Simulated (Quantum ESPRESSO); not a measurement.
# Core-hole calculation of the Cl K edge in KCaCl3 (Cm)

What does one-electron theory with a core hole give for the Cl K edge of KCaCl3 (Cm)?

Calculated with Quantum ESPRESSO 7.5; X-ray absorption near-edge structure, plane-wave PAW LDA, one-electron final states by a Lanczos continued fraction.

This is a report of a sequence of runs, with most program output left out.

## (1) The structure

It takes space group Cm (No. 8, monoclinic). Conventional cell: a = 7.646 Å, b = 7.649 Å, c = 5.407 Å, α = 90.00°, β = 90.01°, γ = 90.00°. Nearest to Ca lie 6 Cl at 2.70 to 2.71 Å. K has 12 Cl at 3.75 to 3.90 Å nearest. Nearest to Cl lie 2 Ca at 2.70 to 2.71 Å and 4 K at 3.75 to 3.90 Å. Cl has 2 Ca at 2.70 Å and 4 K at 3.75 to 3.89 Å nearest. Farther neighbours and most contacts between anions are not listed.

## (2) Ground state of the crystal

The ground state comes first: it tells whether the system has a gap, which decides how the excited electron is treated.

The PAW data sets are made with ld1.x, with reconstruction data.

Contents of scf.in:

```
&control
   calculation='scf', prefix='x', pseudo_dir='../pp', outdir='tmp', tprnfor=.true.
/
&system
   ibrav=0, nat=5, ntyp=5, nbnd=24
   ecutwfc=51, ecutrho=310
   occupations='smearing', smearing='mv', degauss=0.015
/
&electrons
   conv_thr=5.0e-08, electron_maxstep=120
   mixing_beta=0.5
/
ATOMIC_SPECIES
Ca 1.0 Ca.lda-spn-kjpaw.UPF
K 1.0 K.lda-spn-kjpaw.UPF
Cl3 1.0 Cl.lda-nl-kjpaw.UPF
Cl4 1.0 Cl.lda-nl-kjpaw.UPF
Cl 1.0 Cl.lda-nl-kjpaw.UPF
CELL_PARAMETERS angstrom
  3.82286500 -3.82431400 0.00000000
  3.82286500 3.82431400 0.00000000
  -0.00052800 0.00000000 5.40651700
ATOMIC_POSITIONS crystal
Ca   0.49789400 0.49789400 0.48521300
K    0.99804700 0.99804700 0.99998500
Cl3  0.99942100 0.49552300 0.48277600
Cl4  0.50728900 0.50728900 0.98514100
Cl   0.49552300 0.99942100 0.48277600
K_POINTS automatic
5 5 5 0 0 0
```

Launch:

```console
> OMP_NUM_THREADS=1 mpirun --oversubscribe --bind-to none -np 4 pw.x -nk 4 -in scf.in > scf.out
```

Run time: 34 s. Hardware: 4 MPI ranks of AMD EPYC 9R14 (Zen 4), shared host; peak memory 0.24 GiB.

Absorbing atoms carry a label of their own (element plus a letter or digit), as the spectrum program needs them as separate species.

The mesh shows a gap of 4.39 eV, so the hole is first treated in a charged cell, without the excited electron.

## (3) Spectrum without a core hole, Cl atom 3

This cheap baseline ignores the attraction of the hole: it shows the absorber's empty states as they are in the ground state.

The absorber has 1 Ca at 2.70 Å and 1 Ca at 2.71 Å (linear, site symmetry 1).

Contents of xspectra.in:

```
&input_xspectra
   calculation='xanes_dipole', edge='K'
   prefix='x', outdir='tmp', xiabs=3, xe0=3.005
   xonly_plot=.false., x_save_file='xanes.sav'
   xniter=3000, xcheck_conv=20, xerror=0.005
   xcoordcrys=.false., xepsilon(1)=1, xepsilon(2)=0, xepsilon(3)=0
/
&plot
   xnepoint=413, xemin=-10, xemax=45, terminator=.true., cut_occ_states=.true.
   xgamma=0.4
/
&pseudos
   filecore='../Cl.wfc'
/
&cut_occ
   cut_desmooth=0.1, cut_stepl=0.05, cut_stepu=0.05, cut_ierror=1e-5
/
4 4 4 0 0 0
```

Launch:

```console
> OMP_NUM_THREADS=1 mpirun --oversubscribe --bind-to none -np 4 xspectra.x -nk 4 -in xspectra.in > xspectra.out
```

Wall time 50 s (4 MPI ranks); peak memory 0.15 GiB.

The Cl K spectrum, Cl atom 3, no core hole (energy from the lowest empty level; intensity scaled to a mean of 1 over the first 20 eV; the points at xe0, where the cut of filled states can leave a spike, are interpolated; polarised curves are means over the symmetry-equivalent atoms):

```
E (eV)  isotropic  ε ∥ x  ε ∥ z
  -2.0       0.04   0.04   0.05
  -1.5       0.05   0.05   0.06
  -1.0       0.06   0.06   0.07
  -0.5       0.08   0.08   0.10
   0.0       0.12   0.11   0.14
   0.5       0.20   0.17   0.24
   1.0       0.35   0.30   0.45
   1.5       0.66   0.54   0.88
   2.0       1.12   0.90   1.54
   2.5       1.12   0.93   1.50
   3.0       1.10   0.98   1.33
   3.5       1.20   1.17   1.25
   4.0       1.36   1.43   1.24
   4.5       1.51   1.54   1.46
   5.0       1.50   1.54   1.42
   5.5       1.56   1.68   1.33
   6.0       1.24   1.44   0.83
   6.5       1.23   1.60   0.48
   7.0       1.29   1.74   0.37
   7.5       0.89   1.14   0.39
   8.0       0.72   0.86   0.43
   8.5       0.64   0.72   0.48
   9.0       0.60   0.62   0.56
   9.5       0.94   0.91   1.00
  10.0       1.22   1.16   1.36
  10.5       0.97   0.90   1.09
  11.0       0.76   0.72   0.83
  11.5       0.78   0.71   0.91
  12.0       0.65   0.60   0.76
  12.5       0.57   0.54   0.62
  13.0       0.53   0.51   0.56
  13.5       0.75   0.71   0.82
  14.0       1.07   1.02   1.16
  14.5       1.19   1.13   1.32
  15.0       1.41   1.27   1.70
  15.5       1.59   1.46   1.86
  16.0       1.51   1.50   1.53
  16.5       1.38   1.37   1.40
  17.0       1.03   1.07   0.95
  17.5       1.03   1.02   1.06
  18.0       1.07   1.00   1.20
  18.5       0.80   0.75   0.91
  19.0       0.92   0.89   0.96
  19.5       1.02   1.04   0.97
  20.0       0.92   0.94   0.88
  20.5       0.84   0.86   0.81
  21.0       0.86   0.88   0.80
  21.5       0.93   1.00   0.80
  22.0       0.87   0.92   0.78
  22.5       0.92   0.92   0.92
  23.0       0.99   0.98   1.01
  23.5       0.88   0.90   0.85
  24.0       0.98   1.00   0.95
  24.5       0.93   0.89   1.01
  25.0       1.03   1.01   1.07
  25.5       1.05   1.11   0.94
  26.0       1.06   1.12   0.93
  26.5       1.12   1.21   0.95
  27.0       1.33   1.45   1.09
  27.5       1.73   1.87   1.42
  28.0       1.41   1.53   1.18
  28.5       1.44   1.46   1.38
  29.0       1.27   1.28   1.26
  29.5       1.20   1.25   1.10
  30.0       1.14   1.13   1.17
  30.5       1.15   1.11   1.22
  31.0       1.06   1.03   1.11
  31.5       1.04   1.04   1.03
  32.0       1.02   1.02   1.04
```

Main maxima below 24 eV (height): 2.2 eV (1.21), 4.8 eV (1.53), 5.6 eV (1.58), 6.9 eV (1.31), 10.0 eV (1.23) and 15.4 eV (1.60). A K edge sees empty p states on the absorber.

## (4) Another broadening

The final state's lifetime shortens with energy, so measured features broaden above the edge; the saved Lanczos coefficients are redrawn with a width that grows.

Contents of xspectra_plot.in:

```
&input_xspectra
   calculation='xanes_dipole', edge='K'
   prefix='x', outdir='tmp', xiabs=3, xe0=3.005
   xonly_plot=.true., x_save_file='xanes.sav'
   xniter=3000, xcheck_conv=20, xerror=0.005
   xcoordcrys=.false., xepsilon(1)=1, xepsilon(2)=0, xepsilon(3)=0
/
&plot
   xnepoint=413, xemin=-10, xemax=45, terminator=.true., cut_occ_states=.true.
   gamma_mode='variable', gamma_energy(1)=4, gamma_energy(2)=25, gamma_value(1)=0.32, gamma_value(2)=2.5
/
&pseudos
   filecore='../Cl.wfc'
/
&cut_occ
   cut_desmooth=0.1, cut_stepl=0.05, cut_stepu=0.05, cut_ierror=1e-5
/
4 4 4 0 0 0
```

Launch:

```console
> OMP_NUM_THREADS=1 xspectra.x -in xspectra_plot.in > xspectra_plot.out
```

It took 4.1 s on 1 MPI rank; peak memory 0.05 GiB.

With a Lorentzian half width 0.32 eV up to 4 eV, rising linearly to 2.5 eV at 25 eV (counted from xe0, 2.2 eV below the zero used here), the maxima are 2.2 eV (1.29), 4.8 eV (1.47), 10.0 eV (0.95) and 15.7 eV (1.17).

## (5) Spectrum without a core hole, Cl atom 4

The absorber has 2 Ca at 2.70 Å (linear, site symmetry m).

xspectra.in: that of step 3 with these lines changed.

```diff
@@ -2,3 +2,3 @@
    calculation='xanes_dipole', edge='K'
-   prefix='x', outdir='tmp', xiabs=3, xe0=3.005
+   prefix='x', outdir='tmp', xiabs=4, xe0=3.005
    xonly_plot=.false., x_save_file='xanes.sav'
```

Launch:

```console
> OMP_NUM_THREADS=1 mpirun --oversubscribe --bind-to none -np 4 xspectra.x -nk 4 -in xspectra.in > xspectra.out
```

It took 48 s on 4 MPI ranks; peak memory 0.16 GiB.

The Cl K spectrum, Cl atom 4, no core hole (energy from the lowest empty level; intensity scaled to a mean of 1 over the first 20 eV; the points at xe0, where the cut of filled states can leave a spike, are interpolated; polarised curves are means over the symmetry-equivalent atoms):

```
E (eV)  isotropic  ε ∥ x  ε ∥ y  ε ∥ z
  -2.0       0.04   0.05   0.05   0.04
  -1.5       0.05   0.06   0.06   0.04
  -1.0       0.06   0.07   0.07   0.05
  -0.5       0.08   0.10   0.10   0.06
   0.0       0.12   0.14   0.14   0.07
   0.5       0.20   0.24   0.24   0.10
   1.0       0.35   0.45   0.45   0.15
   1.5       0.66   0.88   0.88   0.21
   2.0       1.12   1.54   1.54   0.26
   2.5       1.12   1.49   1.49   0.37
   3.0       1.10   1.34   1.34   0.63
   3.5       1.20   1.25   1.26   1.10
   4.0       1.37   1.24   1.24   1.62
   4.5       1.51   1.47   1.46   1.62
   5.0       1.49   1.43   1.42   1.62
   5.5       1.56   1.34   1.33   2.01
   6.0       1.23   0.84   0.83   2.03
   6.5       1.22   0.49   0.48   2.71
   7.0       1.29   0.37   0.37   3.13
   7.5       0.89   0.38   0.38   1.91
   8.0       0.72   0.42   0.42   1.30
   8.5       0.64   0.48   0.48   0.94
   9.0       0.60   0.56   0.55   0.67
   9.5       0.94   1.02   0.99   0.81
  10.0       1.23   1.34   1.38   0.96
  10.5       0.97   1.07   1.09   0.75
  11.0       0.76   0.84   0.84   0.60
  11.5       0.78   0.89   0.89   0.55
  12.0       0.65   0.76   0.76   0.43
  12.5       0.57   0.63   0.62   0.46
  13.0       0.54   0.58   0.56   0.47
  13.5       0.76   0.83   0.83   0.62
  14.0       1.07   1.16   1.17   0.88
  14.5       1.20   1.32   1.32   0.94
  15.0       1.41   1.70   1.72   0.81
  15.5       1.58   1.84   1.87   1.03
  16.0       1.51   1.54   1.54   1.45
  16.5       1.38   1.40   1.38   1.37
  17.0       1.04   0.96   0.95   1.20
  17.5       1.03   1.07   1.07   0.97
  18.0       1.06   1.20   1.18   0.81
  18.5       0.79   0.89   0.89   0.60
  19.0       0.92   0.97   0.97   0.82
  19.5       1.02   0.97   0.96   1.12
  20.0       0.92   0.89   0.88   1.00
  20.5       0.84   0.81   0.80   0.93
  21.0       0.86   0.82   0.81   0.95
  21.5       0.94   0.82   0.79   1.21
  22.0       0.87   0.78   0.77   1.06
  22.5       0.93   0.92   0.92   0.93
  23.0       0.99   1.01   1.02   0.94
  23.5       0.88   0.84   0.84   0.96
  24.0       0.99   0.96   0.97   1.04
  24.5       0.92   0.99   0.99   0.77
  25.0       1.04   1.08   1.08   0.97
  25.5       1.05   0.95   0.95   1.24
  26.0       1.07   0.92   0.93   1.37
  26.5       1.11   0.94   0.94   1.46
  27.0       1.34   1.08   1.11   1.82
  27.5       1.72   1.41   1.42   2.31
  28.0       1.41   1.18   1.18   1.87
  28.5       1.45   1.37   1.38   1.59
  29.0       1.29   1.28   1.27   1.32
  29.5       1.20   1.10   1.11   1.41
  30.0       1.14   1.18   1.19   1.06
  30.5       1.13   1.22   1.22   0.96
  31.0       1.08   1.12   1.14   0.97
  31.5       1.02   1.02   1.03   1.01
  32.0       1.03   1.05   1.04   0.99
```

Main maxima below 24 eV (height): 2.2 eV (1.21), 4.8 eV (1.53), 5.6 eV (1.57), 6.9 eV (1.32), 10.0 eV (1.23) and 15.4 eV (1.59). 

## (6) Another broadening

xspectra_plot.in: that of step 4 with these lines changed.

```diff
@@ -2,3 +2,3 @@
    calculation='xanes_dipole', edge='K'
-   prefix='x', outdir='tmp', xiabs=3, xe0=3.005
+   prefix='x', outdir='tmp', xiabs=4, xe0=3.005
    xonly_plot=.true., x_save_file='xanes.sav'
```

Launch:

```console
> OMP_NUM_THREADS=1 xspectra.x -in xspectra_plot.in > xspectra_plot.out
```

Run time: 4.1 s. Hardware: 1 MPI rank; peak memory 0.05 GiB.

With a Lorentzian half width 0.32 eV up to 4 eV, rising linearly to 2.5 eV at 25 eV (counted from xe0, 2.2 eV below the zero used here), the maxima are 2.2 eV (1.29), 4.6 eV (1.47), 10.0 eV (0.95) and 15.7 eV (1.17).

## (7) Cell without a hole, the energy reference

The photon energy needs a difference of total energies, so the cell and mesh of the coming hole run are first run without a hole.

Contents of scf.in:

```
&control
   calculation='scf', prefix='x', pseudo_dir='../pp', outdir='tmp', tprnfor=.true.
/
&system
   ibrav=0, nat=5, ntyp=3, nbnd=24
   ecutwfc=51, ecutrho=310
   occupations='fixed'
/
&electrons
   conv_thr=5.0e-08, electron_maxstep=120
   mixing_beta=0.5
/
ATOMIC_SPECIES
Ca 1.0 Ca.lda-spn-kjpaw.UPF
K 1.0 K.lda-spn-kjpaw.UPF
Cl 1.0 Cl.lda-nl-kjpaw.UPF
CELL_PARAMETERS angstrom
  -0.00052800 0.00000000 5.40651700
  3.82286500 -3.82431400 0.00000000
  3.82286500 3.82431400 0.00000000
ATOMIC_POSITIONS crystal
Ca   0.48521300 0.49789400 0.49789400
K    0.99998500 0.99804700 0.99804700
Cl   0.48277600 0.99942100 0.49552300
Cl   0.98514100 0.50728900 0.50728900
Cl   0.48277600 0.49552300 0.99942100
K_POINTS automatic
4 4 4 0 0 0
```

Launch:

```console
> OMP_NUM_THREADS=1 mpirun --oversubscribe --bind-to none -np 4 pw.x -nk 4 -in scf.in > scf.out
```

The job ended after 16 s (4 MPI ranks; peak memory 0.21 GiB).

Reference energy: -72392.197 eV with the cores included.

## (8) The atom with a core hole

The frozen core must hold the hole, so the absorber gets a data set of its own.

Contents of Cl.lda-nl-kjpaw-1sch.ld1.in:

```
&input
   title='Cl', zed=17., rel=1, iswitch=3, dft='PZ',
   config='1s1 2s2 2p6 3s2 3p6 3d-1'
/
&inputp
   file_pseudopw='Cl.lda-nl-kjpaw-1sch.UPF', author='',
   lpaw=.true.,
   pseudotype=3,
   lloc=2,
   which_augfun='PSQ',
   rmatch_augfun_nc=.true.,
   nlcc=.true.,
   new_core_ps=.true.,
   rcore=1.3,
   tm=.true.,
   zval=8,
   lgipaw_reconstruction=.true., use_paw_as_gipaw=.true.
/
5
3S  1  0  2.00  0.00  1.20  1.30  0.0
3S  1  0  0.00  6.20  1.20  1.30  0.0
3P  2  1  6.00  0.00  1.30  1.60  0.0
3P  2  1  0.00  3.20  1.30  1.60  0.0
3D  3  2  0.00  1.50  1.10  1.10  0.0
```

Launch:

```console
> ld1.x < Cl.lda-nl-kjpaw-1sch.ld1.in > Cl.lda-nl-kjpaw-1sch.ld1.out
```

Elapsed: 1.1 s, on 1 MPI rank; peak memory 0.12 GiB.

Removing the core electron and adding it to the valence shell costs the free atom 2820.4 eV.

## (9) Cell with FCH, Cl atom 3

The holes are 5.4 Å apart. The excited electron is left out and a uniform background balances the charge.

scf.in: that of step 7 with these lines changed.

```diff
@@ -4,5 +4,6 @@
 &system
-   ibrav=0, nat=5, ntyp=3, nbnd=24
+   ibrav=0, nat=5, ntyp=4, nbnd=24
    ecutwfc=51, ecutrho=310
    occupations='fixed'
+   tot_charge=1
 /
@@ -15,2 +16,3 @@
 K 1.0 K.lda-spn-kjpaw.UPF
+Cl0 1.0 Cl.lda-nl-kjpaw-1sch.UPF
 Cl 1.0 Cl.lda-nl-kjpaw.UPF
@@ -23,3 +25,3 @@
 K    0.99998500 0.99804700 0.99804700
-Cl   0.48277600 0.99942100 0.49552300
+Cl0  0.48277600 0.99942100 0.49552300
 Cl   0.98514100 0.50728900 0.50728900
```

Launch:

```console
> OMP_NUM_THREADS=1 mpirun --oversubscribe --bind-to none -np 4 pw.x -nk 4 -in scf.in > scf.out
```

The job ended after 20 s (4 MPI ranks; peak memory 0.21 GiB; 79 s of CPU time).

Energy with the hole: -69570.374 eV, cores included.

## (10) Spectrum with FCH, Cl atom 3

The Lanczos recursion gives the spectrum without computing empty bands; each polarisation needs a run of its own on the full k mesh. xe0 is set between filled and empty states, and states below it are cut. The file of filecore holds the core orbital, taken from the hole-free data set.

xspectra.in: that of step 5 with these lines changed.

```diff
@@ -2,3 +2,3 @@
    calculation='xanes_dipole', edge='K'
-   prefix='x', outdir='tmp', xiabs=4, xe0=3.005
+   prefix='x', outdir='tmp', xiabs=3, xe0=3.3628
    xonly_plot=.false., x_save_file='xanes.sav'
```

xspectra_1.in, as its differences from xspectra.in of step 10:

```diff
@@ -5,3 +5,3 @@
    xniter=3000, xcheck_conv=20, xerror=0.005
-   xcoordcrys=.false., xepsilon(1)=1, xepsilon(2)=0, xepsilon(3)=0
+   xcoordcrys=.false., xepsilon(1)=0, xepsilon(2)=1, xepsilon(3)=0
 /
```

xspectra_2.in, as its differences from xspectra_1.in of step 10:

```diff
@@ -5,3 +5,3 @@
    xniter=3000, xcheck_conv=20, xerror=0.005
-   xcoordcrys=.false., xepsilon(1)=0, xepsilon(2)=1, xepsilon(3)=0
+   xcoordcrys=.false., xepsilon(1)=0, xepsilon(2)=0, xepsilon(3)=1
 /
```

Launch:

```console
> OMP_NUM_THREADS=1 mpirun --oversubscribe --bind-to none -np 4 xspectra.x -nk 4 -in xspectra.in > xspectra.out
```

The job ended after 49 s (4 MPI ranks; peak memory 0.15 GiB; 3.2 min of CPU time).

The Cl K spectrum, Cl atom 3, full core hole (charged cell) (energy from the lowest empty level; intensity scaled to a mean of 1 over the first 20 eV; the points at xe0, where the cut of filled states can leave a spike, are interpolated; polarised curves are means over the symmetry-equivalent atoms):

```
E (eV)  isotropic  ε ∥ x  ε ∥ z
 -2.00       0.05   0.05   0.05
 -1.25       0.06   0.06   0.06
 -0.50       0.09   0.09   0.10
  0.25       0.18   0.17   0.20
  1.00       0.51   0.47   0.59
  1.75       1.07   0.97   1.27
  2.50       1.13   1.15   1.07
  3.25       1.31   1.55   0.84
  4.00       1.13   1.24   0.92
  4.75       1.45   1.54   1.26
  5.50       1.47   1.57   1.28
  6.25       1.07   1.29   0.62
  7.00       0.77   0.96   0.39
  7.75       0.67   0.82   0.38
  8.50       0.55   0.56   0.52
  9.25       0.86   0.83   0.92
 10.00       0.92   0.81   1.14
 10.75       0.78   0.67   0.99
 11.50       0.65   0.62   0.71
 12.25       0.64   0.59   0.72
 13.00       0.91   0.85   1.04
 13.75       1.28   1.22   1.40
 14.50       1.64   1.44   2.04
 15.25       1.70   1.64   1.81
 16.00       1.36   1.36   1.37
 16.75       1.04   1.04   1.05
 17.50       1.04   1.07   0.97
 18.25       0.70   0.68   0.73
 19.00       1.07   1.12   0.98
 19.75       0.98   1.05   0.83
 20.50       0.95   1.00   0.83
 21.25       1.15   1.24   0.96
 22.00       0.96   0.97   0.94
 22.75       0.86   0.84   0.91
 23.50       0.99   0.97   1.05
 24.25       1.07   1.08   1.04
 25.00       1.17   1.24   1.04
 25.75       1.28   1.41   1.04
 26.50       1.71   1.87   1.39
 27.25       1.43   1.45   1.38
 28.00       1.24   1.19   1.36
 28.75       1.06   1.04   1.10
 29.50       1.12   1.11   1.15
 30.25       1.03   0.97   1.16
 31.00       0.94   0.91   0.99
 31.75       0.94   0.92   0.98
```

Main maxima below 24 eV (height): 2.1 eV (1.21), 3.5 eV (1.37), 4.8 eV (1.45), 5.6 eV (1.49), 15.3 eV (1.71) and 19.2 eV (1.16). 

The hole costs E(hole) − E(ground) = 2821.82 eV, and the lowest empty level of the hole cell lies at 5.25 eV, which puts the zero at 2827.08 eV. One term is added: -17.80 eV, since the hole is spin-paired here and a spin-polarised one costs that much less in the free atom (computed apart). The photon energy is then 2809.28 eV. The functional and the charged cell's background leave an error in such absolute values: in the free atom LDA prices this hole 9.7 eV below PBE (computed apart), and PBE is itself good to a few eV.

## (11) Another broadening

xspectra_plot.in: that of step 6 with these lines changed.

```diff
@@ -2,3 +2,3 @@
    calculation='xanes_dipole', edge='K'
-   prefix='x', outdir='tmp', xiabs=4, xe0=3.005
+   prefix='x', outdir='tmp', xiabs=3, xe0=3.3628
    xonly_plot=.true., x_save_file='xanes.sav'
```

Launch:

```console
> OMP_NUM_THREADS=1 xspectra.x -in xspectra_plot.in > xspectra_plot.out
```

Elapsed: 4.1 s, on 1 MPI rank; peak memory 0.05 GiB.

With a Lorentzian half width 0.32 eV up to 4 eV, rising linearly to 2.5 eV at 25 eV (counted from xe0, 1.9 eV below the zero used here), the maxima are 2.1 eV (1.32), 3.5 eV (1.36), 4.8 eV (1.38), 9.9 eV (0.85) and 14.9 eV (1.26).

## (12) Spectrum with FCH, other settings, Cl atom 3

This attempt departs from the first core-hole run: terminator from yes to no and limit of Lanczos steps from 3000 to 60.

Contents of xspectra.in:

```
&input_xspectra
   calculation='xanes_dipole', edge='K'
   prefix='x', outdir='tmp', xiabs=3, xe0=3.3628
   xonly_plot=.false., x_save_file='xanes.sav'
   xniter=60, xcheck_conv=20, xerror=0.005
   xcoordcrys=.false., xepsilon(1)=1, xepsilon(2)=0, xepsilon(3)=0
/
&plot
   xnepoint=413, xemin=-10, xemax=45, terminator=.false., cut_occ_states=.true.
   xgamma=0.4
/
&pseudos
   filecore='../Cl.wfc'
/
&cut_occ
   cut_desmooth=0.1, cut_stepl=0.05, cut_stepu=0.05, cut_ierror=1e-5
/
4 4 4 0 0 0
```

Launch:

```console
> OMP_NUM_THREADS=1 mpirun --oversubscribe --bind-to none -np 4 xspectra.x -nk 4 -in xspectra.in > xspectra.out
```

It took 16 s on 4 MPI ranks; peak memory 0.15 GiB.

The fault put into the input: a short continued fraction without a terminator.

The first core-hole run, which has the sound setting, is the one that is kept.

## (13) Cell with FCH, Cl atom 4

scf.in: that of step 9 with these lines changed.

```diff
@@ -16,4 +16,4 @@
 K 1.0 K.lda-spn-kjpaw.UPF
+Cl 1.0 Cl.lda-nl-kjpaw.UPF
 Cl0 1.0 Cl.lda-nl-kjpaw-1sch.UPF
-Cl 1.0 Cl.lda-nl-kjpaw.UPF
 CELL_PARAMETERS angstrom
@@ -25,4 +25,4 @@
 K    0.99998500 0.99804700 0.99804700
-Cl0  0.48277600 0.99942100 0.49552300
-Cl   0.98514100 0.50728900 0.50728900
+Cl   0.48277600 0.99942100 0.49552300
+Cl0  0.98514100 0.50728900 0.50728900
 Cl   0.48277600 0.49552300 0.99942100
```

Launch:

```console
> OMP_NUM_THREADS=1 mpirun --oversubscribe --bind-to none -np 4 pw.x -nk 4 -in scf.in > scf.out
```

The job ended after 16 s (4 MPI ranks; peak memory 0.21 GiB).

Energy with the hole: -69570.377 eV, cores included.

[end of part 1 of 2]

[Logs are printed without paths, hosts, clocks, repeated set-up lines and the standing remarks that a program may print on its own settings, such as how far it seeks lower states.]

[Hosts, paths, dates, database ids (printed as entryN), source tags and the programs' standing remarks are cut or masked in the printed files.]

[Lists of maxima count a maximum above −3 eV only where it reaches 4 % of the highest in the window and stands out from its surroundings by 2 % of it (1.5 % where it reaches 55 %); shoulders and weaker maxima are passed over, and of the rest the first, up to two pre-edge ones and the few strongest are named.]
